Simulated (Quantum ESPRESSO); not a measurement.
# Bands by layer and vacuum level of trilayer T-PtS2, part 4 of 6

How far below the vacuum do the levels of trilayer T-PtS2 lie, and where along the normal do they sit?

Quantum ESPRESSO 7.5; DFT, PBEsol, plane waves, ultrasoft GBRV pseudopotentials, scalar-relativistic (the session's first sound run).

So far, gap on the k-mesh (eV): step 2 (the crystal that the slab is cut from) 0.853.

**6. Bands by layer**

The bands are solved at chosen points on the fixed potential, and their plane-wave coefficients give each state's share by layer.

bands.in reads:

```
&control
  calculation = 'bands'
  prefix = 'pes'
  outdir = './tmp'
  pseudo_dir = './pp'
  verbosity = 'high'
/
&system
  ibrav = 0
  nat = 9
  ntyp = 2
  ecutwfc = 40.0
  ecutrho = 200.0
  occupations = 'smearing'
  nbnd = 52
  smearing = 'fd'
  degauss = 0.00147
/
&electrons
  conv_thr = 5.4e-08
  mixing_beta = 0.3
  electron_maxstep = 120
  mixing_mode = 'local-TF'
  diago_full_acc = .true.
/
ATOMIC_SPECIES
S 32.0600 s_pbesol_v1.4.uspp.F.UPF
Pt 195.0840 pt_pbesol_v1.4.uspp.F.UPF
CELL_PARAMETERS angstrom
 3.543200190 0.000000000 0.000000000
 -1.771600100 3.068499950 0.000000000
 0.000000000 0.000000000 27.365215760
ATOMIC_POSITIONS crystal
S 0.333333330 0.666666670 0.708480240
Pt 0.000000000 0.000000000 0.663784680
S 0.666666670 0.333333330 0.620349480
S 0.333333330 0.666666670 0.543711340
Pt 0.000000000 0.000000000 0.500000000
S 0.666666670 0.333333330 0.456288660
S 0.333333330 0.666666670 0.379650520
Pt 0.000000000 0.000000000 0.336215320
S 0.666666670 0.333333330 0.291519760
K_POINTS crystal
48
 0.33333333 0.33333333 0.00000000 1
 0.31666667 0.31666667 0.00000000 1
 0.30000000 0.30000000 0.00000000 1
 0.28333333 0.28333333 0.00000000 1
 0.26666667 0.26666667 0.00000000 1
 0.25000000 0.25000000 0.00000000 1
 ! [... 40 more points ...]
 0.36666667 0.26666667 0.00000000 1
 0.35000000 0.30000000 0.00000000 1
```

Command:

```sh
$ OMP_NUM_THREADS=1 mpirun -n 4 pw.x -nk 4 -in bands.in > bands.out
```

What it wrote:

```text
[banner, memory and clock lines left out]
Program PWSCF v.7.5 starts

          URL

     Atomic positions and unit cell read from directory:
     ./tmp/pes.save/

     Message from routine setup:
     using ibrav=0 with symmetry is DISCOURAGED, use correct ibrav instead

     G-vector sticks info

     bravais-lattice index     =            0
     lattice parameter (alat)  =       6.6957  a.u.
     unit-cell volume          =    2007.7854 (a.u.)^3
     number of atoms/cell      =            9
     number of atomic types    =            2
     number of electrons       =        84.00
     number of Kohn-Sham states=           52
     kinetic-energy cutoff     =      40.0000  Ry
     charge density cutoff     =     200.0000  Ry
     Exchange-correlation= SLA  PW   PSX  PSC
                           (   1   4  10   8   0   0   0)

     celldm(1)=   6.695678  celldm(2)=   0.000000  celldm(3)=   0.000000
     celldm(4)=   0.000000  celldm(5)=   0.000000  celldm(6)=   0.000000

     crystal axes: (cart. coord. in units of alat)
               a(1) = (   1.000000   0.000000   0.000000 )
               a(2) = (  -0.500000   0.866025   0.000000 )
               a(3) = (   0.000000   0.000000   7.723305 )

     reciprocal axes: (cart. coord. in units 2 pi/alat)
               b(1) = (  1.000000  0.577351 -0.000000 )
               b(2) = (  0.000000  1.154701  0.000000 )
               b(3) = (  0.000000 -0.000000  0.129478 )

     PseudoPot. # 1 for S  read from file:
     ./pp/s_pbesol_v1.4.uspp.F.UPF
     Pseudo is Ultrasoft + core correction, Zval =  6.0
     Generated by new atomic code, or converted to UPF format
     Using radial grid of  907 points,  6 beta functions with:
                l(1) =   0
                l(2) =   0
                l(3) =   1
                l(4) =   1
                l(5) =   2
                l(6) =   2
     Q(r) pseudized with  8 coefficients,  rinner =    1.300   1.300   1.300
                                                       1.300   1.300

     PseudoPot. # 2 for Pt read from file:
     ./pp/pt_pbesol_v1.4.uspp.F.UPF
     Pseudo is Ultrasoft + core correction, Zval = 16.0
     Generated by new atomic code, or converted to UPF format
     Using radial grid of  985 points,  6 beta functions with:
                l(1) =   0
                l(2) =   0
                l(3) =   1
                l(4) =   1
                l(5) =   2
                l(6) =   2
     Q(r) pseudized with  8 coefficients,  rinner =    1.300   1.300   1.300
                                                       1.300   1.300

     atomic species   valence    mass     pseudopotential
     S                 6.00    32.06000     S ( 1.00)
     Pt               16.00   195.08400     Pt( 1.00)

     12 Sym. Ops., with inversion, found

                                    s                        frac. trans.

      isym =  1     identity

 cryst.   s( 1) = (     1          0          0      )
                  (     0          1          0      )
                  (     0          0          1      )

 cart.    s( 1) = (  1.0000000  0.0000000  0.0000000 )
                  (  0.0000000  1.0000000  0.0000000 )
                  (  0.0000000  0.0000000  1.0000000 )

      isym =  2     180 deg rotation - cart. axis [1,0,0]

 cryst.   s( 2) = (     1          0          0      )
                  (    -1         -1          0      )
                  (     0          0         -1      )

 cart.    s( 2) = (  1.0000000  0.0000000  0.0000000 )
                  (  0.0000000 -1.0000000  0.0000000 )
                  (  0.0000000  0.0000000 -1.0000000 )

      isym =  3     120 deg rotation - cryst. axis [0,0,1]

 cryst.   s( 3) = (     0          1          0      )
                  (    -1         -1          0      )
                  (     0          0          1      )

 cart.    s( 3) = ( -0.5000000 -0.8660258  0.0000000 )
                  (  0.8660250 -0.5000000  0.0000000 )
                  (  0.0000000  0.0000000  1.0000000 )

      isym =  4     120 deg rotation - cryst. axis [0,0,-1]

 cryst.   s( 4) = (    -1         -1          0      )
                  (     1          0          0      )
                  (     0          0          1      )

 cart.    s( 4) = ( -0.5000000  0.8660258  0.0000000 )
                  ( -0.8660250 -0.5000000  0.0000000 )
                  (  0.0000000  0.0000000  1.0000000 )

      isym =  5     180 deg rotation - cryst. axis [0,1,0]

 cryst.   s( 5) = (    -1         -1          0      )
[...]
cart.    s( 5) = ( -0.5000000 -0.8660258  0.0000000 )
[...]
isym =  6     180 deg rotation - cryst. axis [1,1,0]

 cryst.   s( 6) = (     0          1          0      )
[...]
cart.    s( 6) = ( -0.5000000  0.8660258  0.0000000 )
[...]
isym =  7     inversion

 cryst.   s( 7) = (    -1          0          0      )
[...]
cart.    s( 7) = ( -1.0000000 -0.0000000  0.0000000 )
[...]
isym =  8     inv. 180 deg rotation - cart. axis [1,0,0]

 cryst.   s( 8) = (    -1          0          0      )
[...]
cart.    s( 8) = ( -1.0000000 -0.0000000  0.0000000 )
[...]
isym =  9     inv. 120 deg rotation - cryst. axis [0,0,1]

 cryst.   s( 9) = (     0         -1          0      )
[...]
cart.    s( 9) = (  0.5000000  0.8660258  0.0000000 )
[...]
isym = 10     inv. 120 deg rotation - cryst. axis [0,0,-1]

 cryst.   s(10) = (     1          1          0      )
[...]
cart.    s(10) = (  0.5000000 -0.8660258  0.0000000 )
[...]
isym = 11     inv. 180 deg rotation - cryst. axis [0,1,0]

 cryst.   s(11) = (     1          1          0      )
                  (     0         -1          0      )
                  (     0          0          1      )

 cart.    s(11) = (  0.5000000  0.8660258  0.0000000 )
                  (  0.8660250 -0.5000000  0.0000000 )
                  (  0.0000000  0.0000000  1.0000000 )

      isym = 12     inv. 180 deg rotation - cryst. axis [1,1,0]

 cryst.   s(12) = (     0         -1          0      )
                  (    -1          0          0      )
                  (     0          0          1      )

 cart.    s(12) = (  0.5000000 -0.8660258  0.0000000 )
                  ( -0.8660250 -0.5000000  0.0000000 )
                  (  0.0000000  0.0000000  1.0000000 )

   Cartesian axes

     site n.     atom                  positions (alat units)
         1        S      tau(   1) = (  -0.0000000   0.5773500   5.4718090  )
[...]
k(   10) = (   0.1833333   0.3175428   0.0000000), wk =   0.0416667
        k(   11) = (   0.1666667   0.2886753   0.0000000), wk =   0.0416667
        k(   12) = (   0.1500000   0.2598077   0.0000000), wk =   0.0416667
        k(   13) = (   0.1333333   0.2309402   0.0000000), wk =   0.0416667
        k(   14) = (   0.1166667   0.2020727   0.0000000), wk =   0.0416667
        k(   15) = (   0.1000000   0.1732052   0.0000000), wk =   0.0416667
        k(   16) = (   0.0833333   0.1443376   0.0000000), wk =   0.0416667
[...]
cryst. coord.
[...]
k(   41) = (   0.4666667   0.0666667   0.0000000), wk =   0.0416667
        k(   42) = (   0.4500000   0.1000000   0.0000000), wk =   0.0416667
        k(   43) = (   0.4333333   0.1333333   0.0000000), wk =   0.0416667
        k(   44) = (   0.4166667   0.1666667   0.0000000), wk =   0.0416667
        k(   45) = (   0.4000000   0.2000000   0.0000000), wk =   0.0416667
        k(   46) = (   0.3833333   0.2333333   0.0000000), wk =   0.0416667
        k(   47) = (   0.3666667   0.2666667   0.0000000), wk =   0.0416667
        k(   48) = (   0.3500000   0.3000000   0.0000000), wk =   0.0416667

     Dense  grid:    95633 G-vectors     FFT dimensions: (  32,  32, 240)

     Smooth grid:    68855 G-vectors     FFT dimensions: (  27,  27, 216)

     Dynamical RAM for                 wfc:       6.81 MB

     Dynamical RAM for     wfc (w. buffer):       6.81 MB

     Dynamical RAM for           str. fact:       2.92 MB

     Dynamical RAM for           local pot:       0.00 MB

     Dynamical RAM for          nlocal pot:      21.20 MB

     Dynamical RAM for                qrad:       2.27 MB

     Dynamical RAM for          rho,v,vnew:      10.00 MB

     Dynamical RAM for           G-vectors:       6.00 MB

     Dynamical RAM for          h,s,v(r/c):       0.50 MB

     Dynamical RAM for          <psi|beta>:       0.13 MB

     Dynamical RAM for                 psi:      13.61 MB

     Dynamical RAM for                hpsi:      13.61 MB

     Dynamical RAM for                spsi:      13.61 MB

     Dynamical RAM for      wfcinit/wfcrot:      13.67 MB

     Dynamical RAM for           addusdens:      71.14 MB

     The potential is recalculated from file :
     ./tmp/pes.save/charge-density

     negative rho (up, down):  5.049E-01 0.000E+00
     Starting wfcs are   60 randomized atomic wfcs

     Band Structure Calculation
     Davidson diagonalization with overlap

     Computing kpt #:     1  of    12 on this pool

     Computing kpt #:     2  of    12 on this pool

     Computing kpt #:     3  of    12 on this pool

     Computing kpt #:     4  of    12 on this pool

     Computing kpt #:     5  of    12 on this pool

     Computing kpt #:     6  of    12 on this pool

     Computing kpt #:     7  of    12 on this pool

     Computing kpt #:     8  of    12 on this pool

     Computing kpt #:     9  of    12 on this pool

     Computing kpt #:    10  of    12 on this pool

     Computing kpt #:    11  of    12 on this pool

     Computing kpt #:    12  of    12 on this pool

     ethr =  6.43E-11,  avg # of iterations = 59.5

     End of band structure calculation

          k = 0.3333 0.5774 0.0000 (  8565 PWs)   bands (ev):

   -50.4003 -50.4003 -50.3373 -50.3373 -50.3371 -50.3371 -50.2779 -50.2156
   -50.2156  -9.9667  -9.9667  -9.9324  -9.9324  -9.5678  -9.5678  -3.6787
    -3.3893  -3.3893  -3.2102  -3.1351  -3.1351  -2.7933  -2.7317  -2.7317
    -1.1496  -1.1496  -0.9846  -0.9846  -0.9099  -0.9099  -0.7253  -0.2752
    -0.0481  -0.0440   0.3278   0.9505   1.3783   1.3783   1.6866   1.6866
     1.9945   1.9945   4.2707   4.2707   5.0167   5.0167   5.8506   5.8506
     8.5751   9.5239  10.4963  11.2674

          k = 0.3167 0.5485 0.0000 (  8573 PWs)   bands (ev):

   -50.4014 -50.3991 -50.3382 -50.3382 -50.3360 -50.3360 -50.2779 -50.2156
   -50.2156 -10.0213  -9.9893  -9.9175  -9.8896  -9.5727  -9.5727  -3.6914
    -3.4229  -3.4213  -3.2977  -3.1342  -3.0103  -2.7824  -2.7072  -2.6461
    -1.1783  -1.1547  -1.0479  -1.0095  -0.9835  -0.9412  -0.5491  -0.2314
    -0.0287  -0.0248   0.3286   0.9211   1.3204   1.4151   1.6514   1.6575
     1.9297   2.1311   4.2451   4.3402   4.9233   5.1101   5.7780   5.9035
     8.5840   9.5193  10.4478  11.1467

          k = 0.3000 0.5196 0.0000 (  8593 PWs)   bands (ev):

   -50.4022 -50.3979 -50.3391 -50.3390 -50.3348 -50.3348 -50.2779 -50.2156
   -50.2156 -10.1007 -10.0492  -9.8730  -9.8579  -9.5880  -9.5879  -3.7086
    -3.4966  -3.4825  -3.3525  -3.1121  -2.8784  -2.7385  -2.6430  -2.4719
    -1.2474  -1.2256  -1.1738  -1.0560  -1.0258  -0.9827  -0.2847  -0.1163
[...]
8.6085   9.5079  10.3465  10.9300

          k = 0.2833 0.4907 0.0000 (  8593 PWs)   bands (ev):

[...]
8.6459   9.4900  10.2362  10.7224

          k = 0.2667 0.4619 0.0000 (  8579 PWs)   bands (ev):

[...]
8.6935   9.4650  10.1353  10.5480

          k = 0.2500 0.4330 0.0000 (  8559 PWs)   bands (ev):

[...]
8.7493   9.4345  10.0471  10.4097

          k = 0.2333 0.4041 0.0000 (  8549 PWs)   bands (ev):

[...]
8.8119   9.4027   9.9655  10.3040

          k = 0.2167 0.3753 0.0000 (  8549 PWs)   bands (ev):

[...]
8.8814   9.3733   9.8814  10.2232

          k = 0.2000 0.3464 0.0000 (  8541 PWs)   bands (ev):

[...]
8.9585   9.3479   9.7934  10.0112

          k = 0.1833 0.3175 0.0000 (  8571 PWs)   bands (ev):

[...]
9.0425   9.3262   9.7116   9.7838

          k = 0.1667 0.2887 0.0000 (  8555 PWs)   bands (ev):

[...]
9.1249   9.3083   9.5521   9.6606

          k = 0.1500 0.2598 0.0000 (  8581 PWs)   bands (ev):

[...]
9.1642   9.2892   9.3652   9.4677

          k = 0.1333 0.2309 0.0000 (  8575 PWs)   bands (ev):

[...]
9.0467   9.2012   9.3246   9.3270

          k = 0.1167 0.2021 0.0000 (  8581 PWs)   bands (ev):

[...]
8.8644   9.0045   9.2412   9.3462

          k = 0.1000 0.1732 0.0000 (  8571 PWs)   bands (ev):

[...]
8.6894   8.7753   9.0404   9.3300

          k = 0.0833 0.1443 0.0000 (  8585 PWs)   bands (ev):

[...]
8.4971   8.5304   8.8264   9.1394

[...]
k = 0.4667 0.3464 0.0000 (  8608 PWs)   bands (ev):

[...]
8.4120   8.7146   8.9587   9.0266

          k = 0.4500 0.3753 0.0000 (  8584 PWs)   bands (ev):

[...]
8.6399   8.8251   9.0497   9.1723

          k = 0.4333 0.4041 0.0000 (  8598 PWs)   bands (ev):

[...]
8.8776   8.8924   9.1618   9.3900

          k = 0.4167 0.4330 0.0000 (  8600 PWs)   bands (ev):

[...]
8.8257   9.1183   9.3837   9.6902

          k = 0.4000 0.4619 0.0000 (  8588 PWs)   bands (ev):

[...]
8.7452   9.2934   9.6624  10.0523

          k = 0.3833 0.4907 0.0000 (  8590 PWs)   bands (ev):

[...]
8.6713   9.4147   9.9585  10.4379

          k = 0.3667 0.5196 0.0000 (  8587 PWs)   bands (ev):

[...]
0.0091   0.0132   0.3145   0.8316   1.2860   1.3585   1.5325   1.6684
     1.9637   2.2202   4.3437   4.3751   4.8405   5.2152   5.6477   5.9833
     8.6168   9.4851  10.2323  10.8115

          k = 0.3500 0.5485 0.0000 (  8559 PWs)   bands (ev):

   -50.4014 -50.3991 -50.3383 -50.3383 -50.3360 -50.3359 -50.2779 -50.2156
   -50.2156 -10.0094  -9.9918  -9.9260  -9.8888  -9.5717  -9.5715  -3.7025
    -3.4632  -3.3921  -3.3141  -3.0968  -3.0260  -2.7854  -2.7024  -2.6295
    -1.2096  -1.1428  -1.0720  -0.9948  -0.9770  -0.8823  -0.5760  -0.2382
    -0.0317  -0.0276   0.3254   0.9196   1.3316   1.4002   1.6550   1.6614
     1.9347   2.1167   4.2700   4.3175   4.9186   5.1185   5.7595   5.9223
     8.5850   9.5164  10.4290  11.1255

     XML data file, pseudopotentials, collected wavefunctions

                                        0.00s GPU  (     835 calls)
```

The job ended after 2.4 min (4 MPI ranks of Intel Xeon Platinum 8259CL at 2.50GHz (Skylake/Cascade Lake), shared host).

A(k,E), total over k along the path and E. Zero: valence-band maximum.

Ten even steps from '0' (0.0 eV⁻¹) to '9' (11.3 eV⁻¹), each cell a mean:
```
000000000123432101111111100000
000000000001110000000000000000
000000000000000000000000000000
000000000000100000000000000000
222111000123442111122222221112
011222235433323322322233322220
222333331221012442223322233222
321122211000000001111000001232
000000000111111100000000000000
000000123111111111100000000000
001112232232213333201100000000
322223455556765556642111123323
553235322225453223365211233455
223332101342123410024754323221
225754443100000034333489986422
442000000002321000012455443444
521111114785557753445322233335
567544454100000133322222333454
001343431111111112223211123200
133344311110000112333333432331
753234556544444566654333233347
455543333467676532222100001245
```
Columns: k along the path (Å⁻¹) from 0 to 2.80; rows upwards: E (eV) from -7.51 to 4.66.

A(k,E), top over k along the path and E. Zero: valence-band maximum.

Ten even steps from '_' (0.0 eV⁻¹) to '@' (4.0 eV⁻¹), each cell a mean:
```
____________________..------....____....::........__________
__________________________..________________________________
____________________________________________________________
____________________________________________________________
::....____________..::--====::..........::..::::::::......::
__....::::....::======--::::----::::--::::--======--::::::__
::::------====--::::....__..::----::::::::::::::::::--::::::
::::..............________________......______________..::::
__________________..............____________________________
____________....::..__..__............______________________
____....::::::--------::..::----==--::__..__________________
----::::::--++++++++++**%%**++++++****==::..__....::::--::--
++==--::--++::::..::::======--::..::::**++::....::======++++
....::----::..__..----......::--::____..==##**====::::::....
::::++**++==------______________::----------##@@@@##**==::::
====..________________::==--..________..::==++--====::======
++::............++####==--==####++========::::..::--------++
==****++======++--______________----::::..::::::----========
____..--------::..................::::----::......::--::____
..--========--::......______......::--------------::..::--..
##++--::--==++++##**++++++++++**##****++--::::::::------==##
--======--::::::::::==**++**==--::::::::::..__________::==--
```
Columns: k along the path (Å⁻¹) from 0 to 2.80; rows upwards: E (eV) from -7.51 to 4.66.

A(k,E), middle over k along the path and E. Zero: valence-band maximum.

Values in eV⁻¹, 12 rows by 16 columns, each cell a mean:
```
0.1 0.0 0.0 0.0 0.0 0.4 0.3 0.5 0.3 0.4 0.3 0.3 0.3 0.1 0.0 0.1
0.0 0.0 0.0 0.0 0.0 0.0 0.4 0.1 0.0 0.0 0.0 0.0 0.0 0.0 0.0 0.0
0.9 1.0 0.9 0.8 0.7 0.8 0.9 0.8 0.5 0.7 0.9 0.8 0.9 0.8 0.8 0.9
0.5 0.7 1.0 0.7 1.0 1.0 1.0 1.0 1.4 0.9 0.7 1.0 1.0 1.1 0.9 0.5
0.5 0.3 0.2 0.4 0.4 0.7 0.5 0.6 0.5 0.3 0.3 0.1 0.0 0.0 0.2 0.5
0.1 0.4 0.4 0.7 1.0 0.6 0.7 0.7 0.8 0.7 0.4 0.3 0.1 0.1 0.1 0.1
1.5 0.7 1.2 1.5 1.7 1.4 1.8 1.5 1.6 2.0 1.5 0.5 0.7 0.9 1.0 1.4
1.0 1.6 1.6 1.0 1.0 1.3 0.9 1.1 1.1 0.7 1.2 2.0 1.6 1.2 1.4 1.1
1.2 1.0 0.6 0.6 0.3 0.9 1.8 1.4 0.5 0.7 1.0 1.9 2.8 2.5 1.8 1.3
2.0 1.7 1.3 1.4 1.8 1.0 0.2 0.5 1.6 1.4 1.4 1.0 0.5 1.0 1.5 1.9
0.5 1.0 1.5 1.4 0.7 0.6 0.5 0.5 0.6 1.0 0.9 0.7 1.1 1.2 1.1 0.5
2.4 1.9 1.7 1.8 2.0 2.2 2.0 2.2 2.1 1.8 1.6 1.3 0.8 0.7 1.0 2.2
```
Columns: k along the path (Å⁻¹) from 0 to 2.80; rows upwards: E (eV) from -7.51 to 4.66.

[end of part 4 of 6]

[Logs are printed without paths, hosts, clocks, repeated set-up lines and the standing remarks that a program may print on its own settings, such as how far it seeks lower states.]

[Hosts, paths, dates, database ids (printed as entryN), source tags and the programs' standing remarks are cut or masked in the printed files.]

[Maps of the electrostatic potential energy from the unnamed code leave out the sawtooth potential of an applied field or a dipole correction, so their vacuum need not be flat; work functions include it.]
